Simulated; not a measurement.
# Polarisability and absorbance of two-dimensional CdH2O2 (model structure)

Aim: how much light one layer of CdH2O2 (model structure) absorbs, and at which energies. The structure is a model built here, which may or may not match a known phase.

Calculated with an electronic-structure code; DFT, PBE, plane-wave PAW, default files, scalar-relativistic, independent-particle optical response without local fields.

## (1) Starting point

The cell holds 5 atoms: 1 Cd, 2 O and 2 H. Cell: a = 3.442 Å, b = 3.442 Å, c = 32.406 Å, α = 90.0°, β = 90.0°, γ = 120.0°. All Zn replaced by Cd in a single layer of ZnH2O2. Vacuum lies along c. The height across the vacuum is the one that the program set for its solve, not the one typed.

## (2) Relaxation

Spectra hang on bond lengths, so the cell is first brought to its minimum.

This step: DFT, PBE, plane-wave PAW, default files, scalar-relativistic, relaxation.

input.yaml reads:

```yaml
crystal:
  lattice:
    - [3.44229205, 0.0, 0.0]
    - [-1.72114602, 2.98111236, 0.0]
    - [0.0, 0.0, 20.0492705]
  atoms:
    - { symbol: Cd, position: [0.33333333, 0.66666667, 0.5] }
    - { symbol: O, position: [0.0, 0.0, 0.55557761] }
    - { symbol: O, position: [0.66666667, 0.33333333, 0.44442239] }
    - { symbol: H, position: [0.0, 0.0, 0.60731041] }
    - { symbol: H, position: [0.66666667, 0.33333333, 0.39268959] }
  periodic: [true, true, false]
kpoints:
  mp_grid: { grid: [9, 9, 1] }
scf:
  occupations: { method: fermi_dirac, width: 0.05 }
hamiltonian:
  xc: pbe
  pseudopotentials: { kind: paw }
output:
  forces: true
  stress: true
relax:
  f_tol: 0.02
  max_steps: 50
  cell: {}
```

Started as:

```
> dft run input.yaml --threads 4 --pin off --max-ram 8192MiB --backend cpu --events-out ev --progress --plain --runs-dir out
```

Numbers of over 12 decimals in the logs are rounded to 6 here.

Output:

```text
Warning: crystal.periodic: the lattice vector that does not repeat stood 0.000° off the slab's normal, 20.049 Å along it as the deck builds it. The run solves the slab on a vector along the normal, 32.406 Å long, with every atom where it was (on the deck's vector they left 15.75 Å outside them, and the widest stretch free of ions among them is 1.11 Å). A fractional position that the run reports is one of the run's ce [...]
crystal.periodic: the lattice vector that does not repeat stood 0.000° off the slab's normal, 20.049 Å along it as the deck builds it. The run solves the slab on a vector along the normal, 32.406 Å long, with every atom where it was (on the deck's vector they left 15.75 Å outside them, and the widest stretch free of ions among them is 1.11 Å). A fractional position that the run reports is one of the run's cell, which [...]
Engine: dft, x86_64-unknown-linux-gnu
Pseudopotentials: kind: paw
Pseudopotential: Cd, paw, valence charge 20, recommended cutoff 420 eV (normal), Cd.paw
Pseudopotential: O, paw, valence charge 6, recommended cutoff 420 eV (normal), O.paw
Pseudopotential: H, paw, valence charge 1, recommended cutoff 420 eV (normal), H.paw
Functional definition: PBE
  parameter kappa = 0.804
  parameter beta = 0.066725
  exchange = pbe_x(kappa = kappa, mu = beta*pi^2/3)
  correlation = pbe_c(beta = beta)
Crystal: 5 atoms, lattice volume = 332.546 Å³
Basis set: ecut = 420 eV, 6469 PW (Γ), exchange–correlation on 48×48×450 points (8 copies of the dense FFT grid, shifted against one another)
Bands: 22, of which v1, the nominal top of the filled ones, is band 17 counted from 1 (16 counted from 0)
Symmetry: 12 space group operations
Space group: P-3m1 (ITA 164), of the structure as read, at distance tolerance 6.9e-5 Å
k-points: 12 of 81
Non-local potential: Cd, projectors of the file, l = 0: 3, l = 1: 2, l = 2: 2, l = 3: 1
Non-local potential: O, projectors of the file, l = 0: 2, l = 1: 2, l = 2: 1
Non-local potential: H, projectors of the file, l = 0: 2, l = 1: 1
PAW form: soft (Blöchl's): semilocal exchange-correlation on the pseudo side does not see the compensation charge
PAW one-centre angular grid: Cd, 590 points (default); XC on 64 Gauss nodes
PAW one-centre angular grid: O, 110 points (default); XC on 64 Gauss nodes
PAW one-centre angular grid: H, 110 points (default); XC on 64 Gauss nodes
Initial density: superposition of atomic densities (neutral atoms: chi_scale 0, normalization atom), corrected by the library's trained network
Initial wavefunctions: pseudopotential atomic-orbital guess
Functional: x = pbe(κ = 0.804, μ = 0.219515), c = pbe(β = 0.066725)
SCF iter   1: F=—  HF=-9420.883590 eV  |F-HF|=—  |Δ(HF+E_count)|=         —  Δρ=1.50e-3  dr2=8.08e-3  ethr=1.77e-3  ⟨swp⟩=8.9  Hψ=1565  notcnv=0
preconditioner: auto → Resta (q_TF=auto, 1.866 Å⁻¹)  ε∞=1.7  [insulator: Δε(μ)=2.021 eV  Ē_g=12.080 eV  σ=0.050 eV  W_gap=1.00  n_scr=18 (ndim 8)  ℏωp=10.4 eV  f_vac=0.816  D(μ)=0.00/eV (n_scr^D=0)  ε∞_Penn≈1.7  vacuum switching on, ρ_ref=1.1e-2 e/Å³]
SCF iter   2: F=—  HF=-9420.884027 eV  |F-HF|=—  |Δ(HF+E_count)|=   4.37e-4  Δρ=8.54e-4  dr2=2.53e-3  ethr=2.38e-5  ⟨swp⟩=3.5  Hψ=689  notcnv=0  defer=10
SCF iter   3: F=—  HF=-9420.884024 eV  |F-HF|=—  |Δ(HF+E_count)|=   2.63e-6  Δρ=6.42e-4  dr2=1.35e-3  ethr=7.44e-6  ⟨swp⟩=2.2  Hψ=464  notcnv=0  defer=10
SCF iter   4: F=—  HF=-9420.883807 eV  |F-HF|=—  |Δ(HF+E_count)|=   2.17e-4  Δρ=8.02e-5  dr2=1.51e-5  ethr=3.96e-6  ⟨swp⟩=2.7  Hψ=454  notcnv=0  defer=10
SCF iter   5: F=—  HF=-9420.883763 eV  |F-HF|=—  |Δ(HF+E_count)|=   4.36e-5  Δρ=2.68e-5  dr2=1.43e-6  ethr=4.44e-8  ⟨swp⟩=2.9  Hψ=494  notcnv=0  defer=10
SCF iter   6: F=-9420.883767 eV  HF=-9420.883767 eV  |F-HF|=2.42e-8  |Δ(HF+E_count)|=   3.88e-6  Δρ=3.78e-6  dr2=2.53e-8  ethr=2.94e-10  ⟨swp⟩=4.6  Hψ=1303  notcnv=0
SCF 1 converged in 6 iterations: F = -9420.883767 eV  dr2 = 2.53e-8
  greatest PAW one-centre occupation: 1.000 electrons in one spin orbital (limit 2), on the Cd atom at site 0 (counted from 0), in its partial waves of l = 1
relax step   1: F+E_penalty+E_count = -9420.88376704 eV  Δ(F+E_penalty+E_count) = +0.000e0 eV  max|allowed force component| = 3.043e0 eV/Å  Δτ_max = 0.0000 Å  P = +3.826 N/m  Ω = 332.546 Å³  fix = [c, alpha, beta]  reactions: c +0.000 N/m  (6 SCF iters, dr2 threshold 1.00e-7 eV, accepted)
Crystal: 5 atoms, lattice volume = 347.777 Å³
Basis set: ecut = 420 eV, 6763 PW (Γ), exchange–correlation on 48×48×450 points (8 copies of the dense FFT grid, shifted against one another)
Initial density: handed on by an earlier stage of this run
Initial wavefunctions: those handed on with the density
iter 1 solved again at ethr=6.00e-5 eV; its pass at ethr=3.10e-3 eV (dr2=2.04e-2 eV) is discarded
SCF iter   1: F=—  HF=-9421.133341 eV  |F-HF|=—  |Δ(HF+E_count)|=         —  Δρ=3.92e-3  dr2=2.30e-2  ethr=6.00e-5  ⟨swp⟩=2.1  Hψ=1583  notcnv=0
preconditioner: auto → Resta (q_TF=auto, 1.852 Å⁻¹)  ε∞=1.7  [insulator: Δε(μ)=2.214 eV  Ē_g=12.030 eV  σ=0.050 eV  W_gap=1.00  n_scr=18 (ndim 8)  ℏωp=10.2 eV  f_vac=0.824  D(μ)=0.00/eV (n_scr^D=0)  ε∞_Penn≈1.7  vacuum switching on, ρ_ref=1.0e-2 e/Å³]
SCF iter   2: F=—  HF=-9421.129144 eV  |F-HF|=—  |Δ(HF+E_count)|=   4.20e-3  Δρ=1.81e-3  dr2=5.18e-3  ethr=6.00e-5  ⟨swp⟩=2.3  Hψ=479  notcnv=0
SCF iter   3: F=—  HF=-9421.128499 eV  |F-HF|=—  |Δ(HF+E_count)|=   6.45e-4  Δρ=9.02e-4  dr2=1.36e-3  ethr=1.52e-5  ⟨swp⟩=2.2  Hψ=464  notcnv=0
SCF iter   4: F=—  HF=-9421.128315 eV  |F-HF|=—  |Δ(HF+E_count)|=   1.84e-4  Δρ=9.16e-5  dr2=3.19e-5  ethr=3.99e-6  ⟨swp⟩=2.8  Hψ=466  notcnv=0  defer=1
SCF iter   5: F=—  HF=-9421.128265 eV  |F-HF|=—  |Δ(HF+E_count)|=   5.05e-5  Δρ=3.52e-5  dr2=3.17e-6  ethr=9.38e-8  ⟨swp⟩=3.0  Hψ=489  notcnv=0  defer=1
SCF iter   6: F=-9421.128266 eV  HF=-9421.128266 eV  |F-HF|=1.57e-7  |Δ(HF+E_count)|=   7.40e-7  Δρ=9.03e-6  dr2=1.75e-7  ethr=1.47e-9  ⟨swp⟩=6.0  Hψ=1072  notcnv=0
SCF 2 converged in 6 iterations: F = -9421.128266 eV  dr2 = 1.75e-7
relax step   2: F+E_penalty+E_count = -9421.12826575 eV  Δ(F+E_penalty+E_count) = -2.445e-1 eV  max|allowed force component| = 9.209e-1 eV/Å  Δτ_max = 0.0459 Å  P = +0.930 N/m  Ω = 347.777 Å³  energy of the carried Pulay correction = -9.487e-3 eV  fix = [c, alpha, beta]  reactions: c +0.000 N/m  (6 SCF iters, dr2 threshold 5.00e-7 eV, accepted)
Crystal: 5 atoms, lattice volume = 356.059 Å³
Basis set: ecut = 420 eV, 6871 PW (Γ), exchange–correlation on 48×48×450 points (8 copies of the dense FFT grid, shifted against one another)
[...]
SCF iter   3: F=—  HF=-9421.145183 eV  |F-HF|=—  |Δ(HF+E_count)|=   1.63e-4  Δρ=1.04e-3  dr2=1.61e-3  ethr=1.77e-5  ⟨swp⟩=2.4  Hψ=461  notcnv=0
SCF iter   4: F=—  HF=-9421.145096 eV  |F-HF|=—  |Δ(HF+E_count)|=   8.66e-5  Δρ=1.74e-4  dr2=6.53e-5  ethr=4.75e-6  ⟨swp⟩=2.0  Hψ=425  notcnv=0
SCF iter   5: F=—  HF=-9421.145028 eV  |F-HF|=—  |Δ(HF+E_count)|=   6.83e-5  Δρ=4.08e-5  dr2=3.89e-6  ethr=1.92e-7  ⟨swp⟩=3.2  Hψ=477  notcnv=0  defer=1
SCF iter   6: F=-9421.145028 eV  HF=-9421.145028 eV  |F-HF|=2.95e-8  |Δ(HF+E_count)|=   9.15e-8  Δρ=1.26e-5  dr2=3.51e-7  ethr=1.47e-9  ⟨swp⟩=6.2  Hψ=1115  notcnv=0
SCF 3 converged in 6 iterations: F = -9421.145028 eV  dr2 = 3.51e-7
relax step   3: F+E_penalty+E_count = -9421.14502783 eV  Δ(F+E_penalty+E_count) = -1.676e-2 eV  max|allowed force component| = 3.385e-1 eV/Å  Δτ_max = 0.0572 Å  P = +0.166 N/m  Ω = 356.059 Å³  energy of the carried Pulay correction = -1.447e-2 eV  fix = [c, alpha, beta]  reactions: c +0.000 N/m  (6 SCF iters, dr2 threshold 5.00e-7 eV, accepted)
[...]
relax step   4: F+E_penalty+E_count = -9421.14904369 eV  Δ(F+E_penalty+E_count) = -4.016e-3 eV  max|allowed force component| = 3.426e-2 eV/Å  Δτ_max = 0.0254 Å  P = -0.020 N/m  Ω = 355.036 Å³  energy of the carried Pulay correction = -1.386e-2 eV  fix = [c, alpha, beta]  reactions: c -0.000 N/m  (6 SCF iters, dr2 threshold 5.00e-7 eV, accepted)
[...]
relax step   5: F+E_penalty+E_count = -9421.14867844 eV  Δ(F+E_penalty+E_count) = +3.652e-4 eV  max|allowed force component| = 3.095e-2 eV/Å  Δτ_max = 0.0058 Å  P = -0.034 N/m  Ω = 355.819 Å³  energy of the carried Pulay correction = -1.433e-2 eV  fix = [c, alpha, beta]  reactions: c -0.000 N/m  (6 SCF iters, dr2 threshold 7.34e-8 eV, accepted)
[...]
relax step   6: F+E_penalty+E_count = -9421.14888254 eV  Δ(F+E_penalty+E_count) = -2.041e-4 eV  max|allowed force component| = 6.172e-4 eV/Å  Δτ_max = 0.0009 Å  P = -0.007 N/m  Ω = 355.528 Å³  energy of the carried Pulay correction = -1.415e-2 eV  fix = [c, alpha, beta]  reactions: c -0.000 N/m  (5 SCF iters, dr2 threshold 5.99e-8 eV, accepted)
[...]
relax step   7: F+E_penalty+E_count = -9421.17016290 eV  Δ(F+E_penalty+E_count) = -2.128e-2 eV  max|allowed force component| = 3.954e-3 eV/Å  Δτ_max = 0.0000 Å  P = +0.333 N/m  Ω = 355.528 Å³  fix = [c, alpha, beta]  reactions: c +0.000 N/m  stress off target by 3.33e-1 N/m on what of the cell is left free  SCF on the basis re-selected at this cell (its energy is not comparable with the rows above)  (7 SCF iters)
[...]
relax step   8: F+E_penalty+E_count = -9421.16946588 eV  Δ(F+E_penalty+E_count) = +6.970e-4 eV  max|allowed force component| = 8.701e-4 eV/Å  Δτ_max = 0.0062 Å  P = +0.069 N/m  Ω = 358.261 Å³  energy of the carried Pulay correction = -1.754e-3 eV  fix = [c, alpha, beta]  reactions: c +0.000 N/m  (5 SCF iters, dr2 threshold 1.35e-7 eV, accepted)
[...]
relax step   9: F+E_penalty+E_count = -9421.16902164 eV  Δ(F+E_penalty+E_count) = +4.442e-4 eV  max|allowed force component| = 3.905e-4 eV/Å  Δτ_max = 0.0018 Å  P = +0.000 N/m  Ω = 359.010 Å³  energy of the carried Pulay correction = -2.251e-3 eV  fix = [c, alpha, beta]  reactions: c +0.000 N/m  (6 SCF iters, dr2 threshold 5.81e-9 eV, accepted)
iter 1 solved again at ethr=1.09e-6 eV; its pass at ethr=3.10e-3 eV (dr2=3.70e-4 eV) is discarded
SCF iter   1: F=—  HF=-9421.170229 eV  |F-HF|=—  |Δ(HF+E_count)|=         —  Δρ=5.41e-5  dr2=8.38e-7  ethr=1.09e-6  ⟨swp⟩=4.4  Hψ=2361  notcnv=0
eigensolver tolerance schedule: the retry pair's looser diagonalisation over-reported the residual by 440.84 of it (diagonalisation noise at 0.18 of the residual, at the tolerance the schedule requests for it); recorded, not acted on — ethr = c·dr2/N_el stays at c = 1.0e-1
preconditioner: auto → Resta (q_TF=auto, 1.842 Å⁻¹)  ε∞=1.7  [insulator: Δε(μ)=2.293 eV  Ē_g=12.061 eV  σ=0.050 eV  W_gap=1.00  n_scr=18 (ndim 8)  ℏωp=10.0 eV  f_vac=0.824  D(μ)=0.00/eV (n_scr^D=0)  ε∞_Penn≈1.7  vacuum switching on, ρ_ref=1.1e-2 e/Å³]
SCF iter   2: F=—  HF=-9421.170891 eV  |F-HF|=—  |Δ(HF+E_count)|=   6.63e-4  Δρ=2.66e-5  dr2=3.14e-7  ethr=2.46e-9  ⟨swp⟩=3.2  Hψ=610  notcnv=0
SCF iter   3: F=—  HF=-9421.171151 eV  |F-HF|=—  |Δ(HF+E_count)|=   2.60e-4  Δρ=1.24e-5  dr2=5.10e-8  ethr=9.25e-10  ⟨swp⟩=2.0  Hψ=413  notcnv=0
SCF iter   4: F=—  HF=-9421.171271 eV  |F-HF|=—  |Δ(HF+E_count)|=   1.19e-4  Δρ=7.31e-7  dr2=1.09e-9  ethr=1.50e-10  ⟨swp⟩=2.8  Hψ=479  notcnv=0
SCF iter   5: F=—  HF=-9421.171272 eV  |F-HF|=—  |Δ(HF+E_count)|=   9.91e-7  Δρ=2.97e-7  dr2=1.25e-10  ethr=3.22e-12  ⟨swp⟩=3.7  Hψ=592  notcnv=0  defer=1
SCF iter   6: F=-9421.171272 eV  HF=-9421.171272 eV  |F-HF|=3.29e-10  |Δ(HF+E_count)|=   2.03e-7  Δρ=6.54e-8  dr2=8.85e-12  ethr=1.00e-12  ⟨swp⟩=8.1  Hψ=1404  notcnv=0
SCF 10 converged in 6 iterations: F = -9421.171272 eV  dr2 = 8.85e-12
relax step  10: F+E_penalty+E_count = -9421.17127195 eV  Δ(F+E_penalty+E_count) = -2.250e-3 eV  max|allowed force component| = 4.636e-4 eV/Å  Δτ_max = 0.0000 Å  P = +0.012 N/m  Ω = 359.010 Å³  fix = [c, alpha, beta]  reactions: c +0.000 N/m  stress off target by 1.20e-2 N/m on what of the cell is left free  SCF on the basis re-selected at this cell (its energy is not comparable with the rows above)  (6 SCF iters)
basis re-selected at this cell: Δ(F+E_penalty+E_count) = -2.250e-3 eV, ΔP = +0.012 N/m vs the last step (what re-selecting the basis moved, of the pressure what is left beyond the Pulay correction that the steps carried, after the strain that the cell walked since its last selection, with what the two solves' SCF thresholds leave and, on support functions, any second-order correction that the steps lacked; it is no m [...]
SCF converged after 6 iterations
Free energy (F): -9421.171272 eV
Harris-Foulkes:  -9421.171272 eV  (|F-HF|=3.29e-10)
Internal energy: -9421.171272 eV  (E = F + TS)
E sigma→0 (E₀):  -9421.171272 eV
Fermi energy:    -3.296041 eV
--- Per-component energies (eV) ---
  E_band       = -873.914079
  E_kinetic    = 882.001104
  E_local      = -70746.465048  (includes V_loc(G=0)·N_el)
  E_nonlocal   = 136.071193
  E_hartree    = 34951.163241
  E_xc         = -340.231866
  E_vxc        = -430.283161  (∫ρ·V_xc dr)
  E_paw        = -4403.556005  (= ΣΔE_a)
  E_vpaw       = -617.567227  (= ΣTr[D̂ρ^β])
  E_aug_tail   = 0.002397  (compensation charges beyond the density's cutoff)
  E_ewald      = 30099.843711
  E_smearing   = -0.000000  (= −TS)
  E_closure    = 0.000000  (closes the sum)
  Σ components = -9421.171272   (vs F -9421.171272, Δ=0.00e0)
--- Forces (eV/Å), atoms counted from 1 ---
  atom   1  Cd     0.00000000     0.00000000     0.00000000
  atom   2  O     -0.00000000    -0.00000000     0.00022272
  atom   3  O      0.00000000     0.00000000    -0.00022272
  atom   4  H     -0.00000000     0.00000000    -0.00046363
  atom   5  H      0.00000000    -0.00000000     0.00046363
  max |Σ_I F_I| component: 2.33e-18 eV/Å
--- 2D stress c σ (N/m, compression-positive) ---
        0.011971      -0.000000      -0.000000
        0.000000       0.011971      -0.000000
       -0.000000      -0.000000       0.000000
  P = ½ c Tr σ = 0.0120 N/m
--- Relaxed structure (8 steps of the walk, 8 accepted, 2 SCFs on fresh bases) ---
  F+E_penalty+E_count = -9421.17127195 eV   max|allowed force component| = 4.636e-4 eV/Å   (the final SCF, on the basis selected at the relaxed cell)
  cell:  # Å, volume = 359.0102 Å³
    - [3.576642, -2.9994191139801296e-9, 0]
    - [-1.788321, 3.097463, 0]
    - [0, 0, 32.405982]
  atoms:
    - { symbol: Cd, position: [0.333333, 0.666667, 0.309345] }
    - { symbol: O, position: [-3.941082423092408e-17, -5.207414852977589e-17, 0.343075] }
    - { symbol: O, position: [0.666667, 0.333333, 0.275615] }
    - { symbol: H, position: [-4.240813275961374e-17, -5.293052239493809e-17, 0.372953] }
    - { symbol: H, position: [0.666667, 0.333333, 0.245738] }
```

The job ended after 9.3 s (4 threads of Intel Xeon Platinum 8488C (Sapphire Rapids), shared host; peak memory 0.7 GiB).

With the open boundary the program solves in a cell lengthened to 32.4 Å along the normal; volumes below are of that cell.

Relaxation path:

```tsv
step	energy less that of the first step (eV)	largest force component (eV/Å)	volume (Å³)
1	0.0000	3.0428	332.55
2	-0.2445	0.9209	347.78
3	-0.2613	0.3385	356.06
4	-0.2653	0.0343	355.04
5	-0.2649	0.0309	355.82
6	-0.2651	0.0006	355.53
7*	-0.2864	0.0040	355.53
8	-0.2857	0.0009	358.26
9	-0.2853	0.0004	359.01
10*	-0.2875	0.0005	359.01
```

Relaxation steps marked * repeat the geometry before them on a plane-wave basis chosen anew for their cell, so energy and pressure can jump there.

The run keeps the 12 symmetry operations that it works with, so distortions that break them were not tested.

```tsv
cell as run	before	after	change
a (Å)	3.442	3.577	+3.9 %
b (Å)	3.442	3.577	+3.9 %
```

The atoms that moved most (Å, along periodic axes as changes of fractional coordinates times the final cell, across vacuum about the mean position):

```tsv
atom	dx	dy	dz	length
H4	0.000	0.000	-0.090	0.090
H5	0.000	0.000	0.090	0.090
O2	0.000	0.000	-0.021	0.021
O3	0.000	0.000	0.021	0.021
```

Final coordinates:

```xyz
5
Lattice="3.5766 0.0000 0.0000 -1.7883 3.0975 0.0000 0.0000 0.0000 32.4060" Properties=species:S:1:pos:R:3
Cd    0.0000    2.0650   10.0246
O     0.0000    0.0000   11.1177
O     1.7883    1.0325    8.9316
H     0.0000    0.0000   12.0859
H     1.7883    1.0325    7.9634
```

The relaxation ends with a largest force component of 4.6e-4 eV/Å.

[end of part 1 of 2]

[Logs are printed without paths, hosts, clocks, repeated set-up lines and the standing remarks that a program may print on its own settings, such as how far it seeks lower states.]

[Hosts, paths, dates, database ids (printed as entryN), source tags and the programs' standing remarks are cut or masked in the printed files.]
